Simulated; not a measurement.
## WO2 (model structure): second-harmonic generation and kin

How strongly does WO2 (model structure) double the frequency of light? The structure is a model built here, which may or may not match a known phase.

Program: an electronic-structure code. Level of theory: DFT, PBE, plane-wave PAW, default files, scalar-relativistic, independent-particle optical response without local fields. Results are calculated unless marked as measured.

### 1. Set-up

The cell holds 3 atoms: 1 W and 2 O. Its edges and angles: a = 2.562 Å, b = 2.562 Å, c = 28.879 Å, α = 90.0°, β = 90.0°, γ = 60.0°. All S replaced by O in a single layer of WS2. Vacuum lies along c. The height across the vacuum is the one that the program set for its solve, not the one typed.

### 2. Relaxation

Spectra hang on bond lengths, so the cell is first brought to its minimum.

This step: DFT, PBE, plane-wave PAW, default files, scalar-relativistic, relaxation.

Input file input.yaml:

```yaml
crystal:
  lattice:
    - [2.56205484, 0.0, 0.0]
    - [1.28102742, 2.21880458, 0.0]
    - [0.0, 0.0, 19.130357]
  atoms:
    - { symbol: W, position: [0.33333333, 0.33333333, 0.49920279] }
    - { symbol: O, position: [0.0, 0.0, 0.56637692] }
    - { symbol: O, position: [0.0, 0.0, 0.43362308] }
  periodic: [true, true, false]
kpoints:
  mp_grid: { grid: [12, 12, 1] }
scf:
  occupations: { method: fermi_dirac, width: 0.05 }
hamiltonian:
  xc: pbe
  pseudopotentials: { kind: paw }
output:
  forces: true
  stress: true
relax:
  f_tol: 0.02
  max_steps: 50
  cell: {}
```

Started as:

```console
$ dft run input.yaml --threads 4 --pin off --max-ram 8192MiB --backend cpu --events-out ev --progress --plain --runs-dir out
```

Numbers of over 12 decimals in the logs are rounded to 6 here.

The log of the run:

```text
[...]
F+E_penalty+E_count = -11520.52034360 eV   max|allowed force component| = 3.853e-3 eV/Å   (the final SCF, on the basis selected at the relaxed cell)
  cell:  # Å, volume = 200.8804 Å³
    - [2.834069, 0, 0]
    - [1.417035, 2.454376, 0]
    - [0, 0, 28.879257]
  atoms:
    - { symbol: W, position: [0.333333, 0.333333, 0.331037] }
    - { symbol: O, position: [1.2335811476632922e-17, 1.2335811476632917e-17, 0.373828] }
    - { symbol: O, position: [1.2335811476632922e-17, 1.2335811476632917e-17, 0.288245] }
[key lines of the parts left out:]
SCF converged after 9 iterations
Free energy (F): -11520.520344 eV
Fermi energy:    -5.650865 eV
P = ½ c Tr σ = 0.0334 N/m
```

It took 12 s on 4 threads of Intel Xeon Platinum 8375C at 2.90GHz (Ice Lake), shared host; peak memory 0.52 GiB; 44 s of CPU time.

With the open boundary the program solves in a cell lengthened to 28.9 Å along the normal; volumes below are of that cell.

Relaxation path:

| step | energy less that of the first step (eV) | largest force component (eV/Å) | volume (Å³) |
| --- | --- | --- | --- |
| 1 | 0.0000 | 2.5777 | 164.17 |
| 2 | -1.3692 | 0.6047 | 180.68 |
| 3 | -1.7374 | 0.2018 | 194.12 |
| 4 | -1.7555 | 0.0575 | 197.83 |
| 5 | -1.7555 | 0.0111 | 198.31 |
| 6* | -1.8556 | 0.0277 | 198.31 |
| 7 | -1.8601 | 0.0025 | 200.55 |
| 8 | -1.8599 | 0.0033 | 200.88 |
| 9* | -1.8621 | 0.0039 | 200.88 |

Relaxation steps marked * repeat the geometry before them on a plane-wave basis chosen anew for their cell, so energy and pressure can jump there.

The run keeps the 6 symmetry operations that it works with, so distortions that break them were not tested.

| cell as run | before | after | change |
| --- | --- | --- | --- |
| a (Å) | 2.562 | 2.834 | +10.6 % |
| b (Å) | 2.562 | 2.834 | +10.6 % |

The atoms that moved most (Å, along periodic axes as changes of fractional coordinates times the final cell, across vacuum about the mean position):

| atom | dx | dy | dz | length |
| --- | --- | --- | --- | --- |
| O2 | 0.000 | 0.000 | -0.039 | 0.039 |
| O3 | 0.000 | 0.000 | 0.029 | 0.029 |
| W1 | 0.000 | 0.000 | 0.010 | 0.010 |

The relaxed structure:

```cif
data_structure
_symmetry_space_group_name_H-M 'P 1'
_symmetry_Int_Tables_number 1
_cell_length_a 2.8341
_cell_length_b 2.8341
_cell_length_c 28.8793
_cell_angle_alpha 90.000
_cell_angle_beta 90.000
_cell_angle_gamma 60.000
_cell_volume 200.88
loop_
_atom_site_label
_atom_site_type_symbol
_atom_site_fract_x
_atom_site_fract_y
_atom_site_fract_z
_atom_site_occupancy
W1 W 0.33333 0.33333 0.33104 1
O2 O 0.00000 0.00000 0.37383 1
O3 O 0.00000 0.00000 0.28825 1
```

The relaxation ends with a largest force component of 0.0039 eV/Å.

### 3. Ground state and bands

The self-consistent density comes first; it also tells whether there is a gap, which decides the occupations and the need for a Drude term.

This step: DFT, PBE, plane-wave PAW, default files, scalar-relativistic, ground state.

Input file input.yaml:

```yaml
crystal:
  lattice:
    - [2.8340694907, 0.0, 0.0]
    - [1.4170347453, 2.454376175, 0.0]
    - [0.0, 0.0, 28.8792567046]
  atoms:
    - { symbol: W, position: [0.3333333333, 0.3333333333, 0.3310367485] }
    - { symbol: O, position: [0.0, 0.0, 0.373828102] }
    - { symbol: O, position: [0.0, 0.0, 0.2882453559] }
  periodic: [true, true, false]
kpoints:
  mp_grid: { grid: [11, 11, 1] }
  band_path:
    path:
      - [0.0, 0.0, 0.0]
      - [0.0, -0.5, 0.0]
      - [0.33333333, -0.33333333, 0.0]
      - [0.0, 0.0, 0.0]
    npoints: 20
scf:
  occupations: { method: fermi_dirac, width: 0.05 }
  n_extra_bands: 7
hamiltonian:
  xc: pbe
  pseudopotentials: { kind: paw }
output:
  forces: true
  stress: true
  populations: true
  write_bands: true
  write_density: true
  write_potential: true
  elf: true
  volumetric_format: npy
```

The log of the run:

```text
[...]
Crystal: 3 atoms, lattice volume = 200.880 Å³
Basis set: ecut = 420 eV, 3925 PW (Γ), exchange–correlation on 40×40×400 points (8 copies of the dense FFT grid, shifted against one another)
Bands: 20, of which v1, the nominal top of the filled ones, is band 13 counted from 1 (12 counted from 0)
[...]
k-points: 16 of 121 (time reversal used)
[...]
SCF 1 converged in 7 iterations: F = -11520.520182 eV  dr2 = 1.32e-8
[...]
SCF converged after 7 iterations
Free energy (F): -11520.520182 eV
[...]
Fermi energy:    -5.597333 eV
[...]
```

Elapsed: 3.6 s, on 4 threads; peak memory 0.56 GiB; 13 s of CPU time.

Read-outs, printed or worked out from the files:

* free energy: -11520.5202 eV
* Fermi energy: -5.597 eV
* gap by band count: 1.534 eV
* electrons: 26
* symmetry operations: 12
* gap on the path: 1.371 eV
* least direct gap on the path: 1.902 eV

There is a gap, 1.37 eV on the path.

### 4. Spectrum

With the density converged, the vertical transitions are summed over the zone.

This step: DFT, PBE, plane-wave PAW, default files, scalar-relativistic, independent-particle optical response without local fields.

input.yaml, the sections that differ from step 3:

```yaml
kpoints:
  mp_grid: { grid: [11, 11, 1] }
scf:
  occupations: { method: fixed }
output:
  optics:
    e_range: [0, 10]
    de: 0.05
    sigma: 0.1
    nscf_kmesh: { grid: [21, 21, 1] }
    bands: { spectra_wanted_up_to: 10 }
# crystal, hamiltonian: as in step 3
```

The log of the run:

```text
[...]
Crystal: 3 atoms, lattice volume = 200.880 Å³
Basis set: ecut = 420 eV, 3925 PW (Γ)
Bands: 17, of which v1, the nominal top of the filled ones, is band 13 counted from 1 (12 counted from 0)
Symmetry: 12 space group operations
[...]
k-points: 16 of 121 (time reversal used)
[...]
SCF iter   1: F=—  HF=-11520.527724 eV  |F-HF|=—  |Δ(HF+E_count)|=         —  Δρ=5.20e-3  dr2=7.71e-2  ethr=1.77e-3  ⟨swp⟩=7.6  Hψ=1984  notcnv=0  defer=26
[...]
SCF iter  10: F=-11520.520213 eV  HF=-11520.520213 eV  |F-HF|=4.18e-11  |Δ(HF+E_count)|=  4.91e-11  Δρ=1.73e-8  dr2=6.16e-13  ethr=1.00e-12  ⟨swp⟩=10.9  Hψ=1696  notcnv=0
SCF 1 converged in 10 iterations: F = -11520.520213 eV  dr2 = 6.16e-13
[...]
NSCF: frozen V_eff on 48 k-points
[...]
output.optics: what the bands over the 29 summed would add to eps1, eps2 and the energy-loss function is held between a lower and an upper bound (11 Lanczos steps). eps1, eps2 and their loss function (loss_summed_bands) are given on every row as the summed bands alone make them. Along an axis, on a row where the two bounds hold the loss function to about 1 % of the greater of itself and 0.5 % of |1/eps|, its cell (loss_completed) is given, with the completed eps1 and eps2 that it is formed of (a cell that is left empty reads nan in the table and null in the record). The two bounds hold it so along every axis on all 201 rows up to 10.000 eV. [rest of the remark cut]
SCF converged after 10 iterations
Free energy (F): -11520.520213 eV
[...]
Internal energy: -11520.520213 eV  (E = F + TS)
E sigma→0 (E₀):  -11520.520213 eV
Fermi energy:    -6.319960 eV
[...]
--- Band table (eV; the first three rows and the last of 16) ---
  k-point 0: bands = [... 9 lower, -10.8182, -10.8182, -9.8487, -6.3200, -4.4178, -4.4178, -3.4671, -3.3910]
  k-point 1: bands = [... 9 lower, -11.1259, -10.9772, -9.6681, -6.6045, -4.3780, -4.2633, -3.5321, -3.1734]
  k-point 2: bands = [... 9 lower, -11.6522, -11.3644, -9.5389, -7.3414, -4.2161, -3.8819, -3.6086, -2.6340]
  k-point 15: bands = [... 9 lower, -11.6629, -10.8863, -10.1381, -7.9754, -4.7858, -1.9940, -1.8384, -1.2777]
```

The job ended after 18 s (4 threads; peak memory 0.97 GiB; 69 s of CPU time).

This step gave:

```
static polarisability along x                         : 4.303 Å
onset (0.5 % absorbance, or the direct gap if higher) : 1.902 eV
strongest absorbance peak                             : 8.915 eV
peak absorbance                                       : 25.15 %
least direct gap on the mesh                          : 1.902 eV
bands summed                                          : 29
spectra valid up to                                   : 12.52 eV
program's estimate of the k-sum error in Im epsilon   : 0.08 %
electrons in the f-sum                                : 14.07
```

The absorbance of the free sheet, E ∥ x or y has structure finer than the step of the table below, so its rows give means over 0.5 eV, whole bins alone (the curve runs from 0 to 10 eV). Peaks (eV: height): 4.70: 22.2, 5.15: 10.9, 5.95: 11.6, 7.70: 19.9, 8.90: 25.1.

Table of absorbance of the free sheet, E ∥ x or y by photon energy; means over each step:

photon energy (eV), absorbance of the free sheet, E ∥ x or y (%) and a bar from the least value:
```
      1.0        0.0 
      1.5        0.0 
      2.0        3.3 #####
      2.5        4.1 ######
      3.0        6.7 ##########
      3.5        9.1 #############
      4.0       11.1 ################
      4.5       17.4 #########################
      5.0       10.1 ###############
      5.5        5.9 #########
      6.0        8.7 #############
      6.5        4.1 ######
      7.0        7.4 ###########
      7.5       16.5 ########################
      8.0       16.9 #########################
      8.5       18.3 ###########################
      9.0       20.6 ##############################
      9.5       13.4 ####################
```

### 5. Second-order susceptibility

The static χ(2) follows from first-order wave functions by the 2n+1 theorem, local fields included.

This step: DFT, PBE, plane-wave PAW, default files, scalar-relativistic, static second-order response by perturbation theory.

Edit input.yaml of step 4 so:

```diff
@@ -17,8 +17,3 @@
   pseudopotentials: { kind: paw }
-output:
-  optics:
-    e_range: [0, 10]
-    de: 0.05
-    sigma: 0.1
-    nscf_kmesh: { grid: [21, 21, 1] }
-    bands: { spectra_wanted_up_to: 10 }
+dielectric:
+  raman: true
```

The log of the run:

```text
[...]
Crystal: 3 atoms, lattice volume = 200.880 Å³
Basis set: ecut = 420 eV, 3925 PW (Γ), exchange–correlation on 40×40×400 points (8 copies of the dense FFT grid, shifted against one another)
Bands: 17, of which v1, the nominal top of the filled ones, is band 13 counted from 1 (12 counted from 0)
[...]
k-points: 36 of 121 (irreducible under 2 space group operations, time reversal used)
[...]
SCF 1 converged in 10 iterations: F = -11520.520182 eV  dr2 = 7.38e-12
[...]
DFPT response loops at Γ: preconditioner auto → none (the input reference at scf.mixing.eps_inf says where Resta's filter doesn't serve); β = 0.50; Broyden in place of MSR1
[...]
Bands: 14, of which v1, the nominal top of the filled ones, is band 13 counted from 1 (12 counted from 0)
k-points: 171
[...]
SCF 1 converged in 6 iterations: F = -11520.516989 eV  dr2 = 5.17e-11
[...]
SCF converged after 10 iterations
Free energy (F): -11520.520182 eV
[...]
Fermi energy:    -6.320045 eV
[...]
ε∞ (high-frequency dielectric tensor):
[...]
α∞ (the layer's polarisability for a field applied outside it; Å, Gaussian; ε∞ is over the cell's 28.879 Å):
[...]
solved inside a basis spanned on kpoints, on 18×18×2 k-points transformed towards the longest dipole: ε∞ is read to err by 7.7e-3, Z* by 1.6e-2 e (field_mesh: kpoints solves on kpoints); Z* is corrected for what the basis lacks
[...]
```

The job ended after 3.5 min (4 threads; peak memory 2.1 GiB).

Numbers from this step:

```
largest chi(2) component at low energy : 55.19 nm pm/V
```

Static second-order susceptibility; symmetry ties some of these components together, cell value times cell height. Chi2, by row:

| component | χ(2) (nm·pm/V) |
| --- | --- |
| xxy | 55.19 |
| yyy | -55.19 |

### 6. What came out

| Item | Value |
| --- | --- |
| gap on the path | 1.37 eV |
| least direct gap on the path | 1.90 eV |
| static polarisability along x | 4.30 Å |
| onset (0.5 % absorbance, or the direct gap if higher) | 1.90 eV |
| strongest absorbance peak | 8.91 eV |
| peak absorbance | 25.1 % |
| largest chi(2) component at low energy (second-order susceptibility) | 55.2 nm pm/V |

What this shows: The largest component at low energy is 55.2 nm pm/V. In the base spectrum excitons and phonon-assisted transitions are missing, and so are local fields; PBE gaps are as a rule too small, which pulls the onset down and the polarisability up. In the base run ε includes the program's bounded estimate of what the bands above those summed add. Spin-orbit coupling is left out although heavy atoms are present. In the base run the cell is 28.9 Å high, and the in-plane polarisability is (ε − 1) times that height over 4π; a run in another cell uses its own height.

[Logs are printed without paths, hosts, clocks, repeated set-up lines and the standing remarks that a program may print on its own settings, such as how far it seeks lower states.]

[Hosts, paths, dates, database ids (printed as entryN), source tags and the programs' standing remarks are cut or masked in the printed files.]
